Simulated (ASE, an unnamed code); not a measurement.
# A ladder of settings on H11RhC6NClO2 (P-1) (88 atoms), part 2 of 2

Aim: see how far forces, energy, pressure and gap of H11RhC6NClO2 (P-1) (88 atoms) move when the settings change, and what each change costs. A setting counts as converged where the r.m.s. difference of forces stays under 1 % of the r.m.s. force.

unnamed code; Kohn-Sham DFT, PBE+D3(BJ), PAW (set soft_2), plane waves.

The cell: 44 H, 4 Rh, 24 C, 4 N, 4 Cl and 8 O. The main run has no spin polarisation.

So far, gap on the k-mesh (eV): step 9 (what the reference run shows) 2.88.

## (10) Structure statistics

These statistics describe the geometry on which the runs were made.

Density 1.80 g/cm³, 11.19 Å³ an atom.

Pair distribution functions g(r), in bins of 0.2 Å:

| r (Å) | total | H-H | H-C | H-O | H-Cl | H-N | H-Rh |
| --- | --- | --- | --- | --- | --- | --- | --- |
| 1.00 | 2.67 | 0.00 | 7.80 | 0.00 | 0.00 | 8.10 | 0.00 |
| 1.20 | 1.75 | 0.00 | 4.67 | 0.00 | 0.00 | 0.00 | 0.00 |
| 1.40 | 0.47 | 0.00 | 0.00 | 0.00 | 0.00 | 0.00 | 0.00 |
| 1.60 | 0.26 | 0.00 | 0.00 | 0.00 | 0.00 | 0.00 | 0.00 |
| 1.80 | 1.26 | 4.08 | 0.00 | 0.00 | 0.00 | 0.00 | 0.00 |
| 2.00 | 0.49 | 0.00 | 0.75 | 0.00 | 0.00 | 5.70 | 0.00 |
| 2.20 | 1.13 | 0.32 | 3.23 | 0.00 | 0.00 | 2.44 | 0.00 |
| 2.40 | 1.20 | 3.56 | 0.00 | 0.00 | 1.50 | 0.00 | 0.00 |
| 2.60 | 0.73 | 0.85 | 0.90 | 0.16 | 1.25 | 1.25 | 1.31 |
| 2.80 | 0.76 | 0.94 | 0.39 | 1.13 | 0.00 | 3.49 | 2.28 |
| 3.00 | 1.20 | 2.46 | 0.46 | 0.86 | 2.92 | 0.00 | 0.00 |
| 3.20 | 0.91 | 0.64 | 0.93 | 2.41 | 2.67 | 0.00 | 1.47 |
| 3.40 | 0.72 | 0.21 | 0.47 | 0.20 | 2.33 | 1.53 | 0.96 |
| 3.60 | 1.24 | 1.20 | 1.50 | 0.42 | 2.06 | 0.00 | 1.39 |
| 3.80 | 1.08 | 0.89 | 1.13 | 0.54 | 1.26 | 0.59 | 0.61 |
| 4.00 | 0.98 | 0.84 | 0.80 | 0.00 | 0.00 | 0.00 | 1.11 |
| 4.20 | 0.96 | 0.87 | 1.07 | 0.56 | 2.04 | 0.76 | 0.49 |
| 4.40 | 1.18 | 1.10 | 1.23 | 1.89 | 0.00 | 1.47 | 1.39 |
| 4.60 | 0.80 | 0.72 | 0.95 | 1.06 | 1.65 | 0.95 | 0.84 |
| 4.80 | 0.91 | 0.95 | 0.45 | 1.31 | 2.78 | 0.59 | 1.16 |
| 5.00 | 0.85 | 0.55 | 0.96 | 0.68 | 0.98 | 1.34 | 2.07 |
| 5.20 | 0.97 | 1.12 | 0.80 | 0.81 | 1.65 | 0.92 | 0.67 |
| 5.40 | 1.35 | 1.67 | 1.13 | 1.48 | 0.91 | 0.53 | 1.59 |
| 5.60 | 1.02 | 1.34 | 1.12 | 0.88 | 0.85 | 1.21 | 0.00 |
| 5.80 | 1.10 | 0.89 | 1.64 | 1.29 | 0.45 | 1.73 | 0.53 |
| 6.00 | 0.93 | 0.78 | 0.96 | 0.80 | 0.56 | 2.21 | 1.12 |
| 6.20 | 0.89 | 0.87 | 0.96 | 0.92 | 1.15 | 1.44 | 0.81 |
| 6.40 | 0.93 | 0.94 | 0.71 | 0.71 | 1.03 | 1.14 | 1.25 |

Bonds by pair of elements; cutoffs follow the first minimum of g(r), held within bounds set by covalent radii, and pairs that aren't listed don't count as bonded:

| pair A-B | cutoff (Å) | bonds | mean length (Å) | spread (Å) | shortest (Å) | B about A | A about B |
| --- | --- | --- | --- | --- | --- | --- | --- |
| H-C | 1.34 | 40 | 1.09 | 0.027 | 1.03 | 0.909 | 1.67 |
| H-N | 1.27 | 4 | 1.04 | 0.019 | 1.01 | 0.091 | 1 |
| C-C | 1.85 | 8 | 1.51 | 0.031 | 1.45 | 0.667 | 0.667 |
| C-O | 1.56 | 8 | 1.12 | 0.017 | 1.09 | 0.333 | 1 |
| C-N | 1.79 | 8 | 1.47 | 0.017 | 1.44 | 0.333 | 2 |
| C-Rh | 2.55 | 8 | 1.85 | 0.029 | 1.80 | 0.333 | 2 |
| Cl-Rh | 2.85 | 4 | 2.37 | 0.041 | 2.31 | 1 | 1 |
| N-Rh | 2.58 | 4 | 2.12 | 0.037 | 2.07 | 1 | 1 |

How many atoms have how many bonded neighbours:

| element | mean | 1 | 2 | 4 |
| --- | --- | --- | --- | --- |
| C | 3.33 | 0 | 8 | 16 |
| Cl | 1 | 4 | 0 | 0 |
| H | 1 | 44 | 0 | 0 |
| N | 4 | 0 | 0 | 4 |
| O | 1 | 8 | 0 | 0 |
| Rh | 4 | 0 | 0 | 4 |

By these cutoffs 67 % of C atoms have 4, all Cl atoms have 1, all H atoms have 1 and all N atoms have 4 bonded neighbours.

The surroundings of O88, which bears the longest force, nearest first, numbered as they follow in the input and with coordinates relative to it.

| atom | x | y | z | distance (Å) | bonds | Löwdin charge (e) | Fx | Fy | Fz (eV/Å) |
| --- | --- | --- | --- | --- | --- | --- | --- | --- | --- |
| O88 | 0.00 | 0.00 | 0.00 | 0.00 | 1 | -0.13 | -1.57 | 4.51 | -6.24 |
| C72 | 0.22 | -0.63 | 0.87 | 1.09 | 2 | 0.26 | 1.46 | -4.19 | 5.74 |
| H55 | 1.63 | 0.92 | -1.95 | 2.70 | 1 | 0.20 | 0.47 | -0.68 | 0.96 |
| H53 | 0.28 | -1.85 | -2.09 | 2.80 | 1 | 0.17 | 0.09 | -0.33 | -0.35 |
| Rh68 | 0.61 | -1.66 | 2.31 | 2.91 | 4 | 0.37 | 0.30 | -0.54 | 1.28 |
| H59 | -0.50 | 2.05 | -2.23 | 3.06 | 1 | 0.20 | -1.01 | 1.25 | 1.70 |
| H61 | -0.49 | 0.48 | -3.03 | 3.10 | 1 | 0.19 | -0.06 | 0.67 | -0.06 |
| O87 | 1.79 | 2.43 | 0.81 | 3.12 | 1 | -0.12 | 1.07 | -3.26 | 4.39 |
| H56 | 0.16 | 1.63 | 2.79 | 3.23 | 1 | 0.19 | -0.27 | 0.17 | -0.67 |
| H48 | -1.97 | 0.26 | 2.62 | 3.29 | 1 | 0.19 | -0.22 | 0.00 | 0.06 |
| O86 | -1.80 | 2.76 | 0.66 | 3.36 | 1 | -0.11 | 2.78 | -5.27 | -4.05 |
| C69 | -3.16 | -1.10 | -0.46 | 3.38 | 2 | 0.27 | 0.46 | -0.74 | -0.48 |
| C79 | -0.09 | 1.53 | -3.03 | 3.39 | 4 | -0.47 | 1.58 | -2.40 | -1.58 |

The column of bonds counts only the pairs H-C within 1.34 Å, H-N within 1.27 Å, C-C within 1.85 Å, C-O within 1.56 Å, C-N within 1.79 Å, C-Rh within 2.55 Å, Cl-Rh within 2.85 Å, N-Rh within 2.58 Å; other neighbours, such as metal atoms beside each other in a compound, aren't counted, and periodic images can show an atom twice.

## (11) Outcome

```
free energy per atom                             : -485.6860 eV/atom
density                                          : 1.805 g/cm³
pressure                                         : 3.272 GPa
r.m.s. force component                           : 1.404 eV/Å
gap (highest filled to lowest empty level) : 2.879 eV
wall time of the 5 DFT runs                      : 11 min
```

In words: No finished run tests a higher cutoff or a denser k-mesh on its own, so convergence there is open. Of the numerical variants, support functions medium (0.84 %) stays within 1 % of the reference. Among the changes of functional, dispersion, potentials or spin set against this reference, functional r2SCAN+D3(BJ) (500 eV) moves the forces most, by 245 meV/Å r.m.s. (17 %). In energy the support functions at preset levels lie below plane waves at 420 eV. Their grid holds more waves than that cutoff, so part of the difference is likely the reference's own basis error.

Between filled and empty levels lie 2.88 eV on the run's k-points; the mesh holds the band edges only if they fold onto it, so the gap at this level can be narrower or closed, while semilocal functionals tend to narrow gaps against experiment. Forces differ by site in this geometry: C atoms with 2 neighbours bear 4.4 eV/Å on average, against 1.9 eV/Å for those with 4. By these cutoffs 67 % of C atoms have 4, all Cl atoms have 1, all H atoms have 1 and all N atoms have 4 bonded neighbours.

**Limits.** The geometry starts from published positions, was displaced at random and isn't relaxed at this level: its force components are 1.4 eV/Å r.m.s. The stress is far from hydrostatic: its diagonal is 1.3, 4.8, 3.8 GPa, compression counted positive. The published positions, changed by the recipe (random displacements or longer bonds to H), lie far from the minimum at this level of theory. The pressure of 3.3 GPa belongs to a cell and atoms that aren't relaxed at this level.

Wall times in the study that this comes from, which may hold more runs than are used here (H11RhC6NClO2, 88 atoms), on shared hosts:

| program | run | level | k-mesh | cutoff | hardware | wall time |
| --- | --- | --- | --- | --- | --- | --- |
| ASE | building the cell | – | – | – | 1 thread of Intel Xeon at 2.80GHz (Skylake/Cascade Lake) | 1.1 s |
| unnamed code | SCF and DOS | PBE+D3(BJ) | 1×2×1 | 420 eV | 4 threads of Arm Neoverse V1 | 5.6 min |
| unnamed code | SCF and DOS | r2SCAN+D3(BJ) | 1×2×1 | 500 eV | 4 threads of Arm Neoverse V1 | 59 s |
| unnamed code | SCF and DOS | PBE+D3(BJ) | 1×2×1 | 930 eV | 4 threads of Arm Neoverse V1 | 98 s |
| unnamed code | SCF and DOS | PBE | 1×2×1 | 420 eV | 4 threads of Arm Neoverse V1 | 23 s |
| unnamed code | SCF | PBE+D3(BJ), medium-accuracy support functions | 1×2×1 | 464 eV | 4 threads of Arm Neoverse V1 | 2.3 min |

[Logs are printed without paths, hosts, clocks, repeated set-up lines and the standing remarks that a program may print on its own settings, such as how far it seeks lower states.]

[Hosts, paths, dates, database ids (printed as entryN), source tags and the programs' standing remarks are cut or masked in the printed files.]
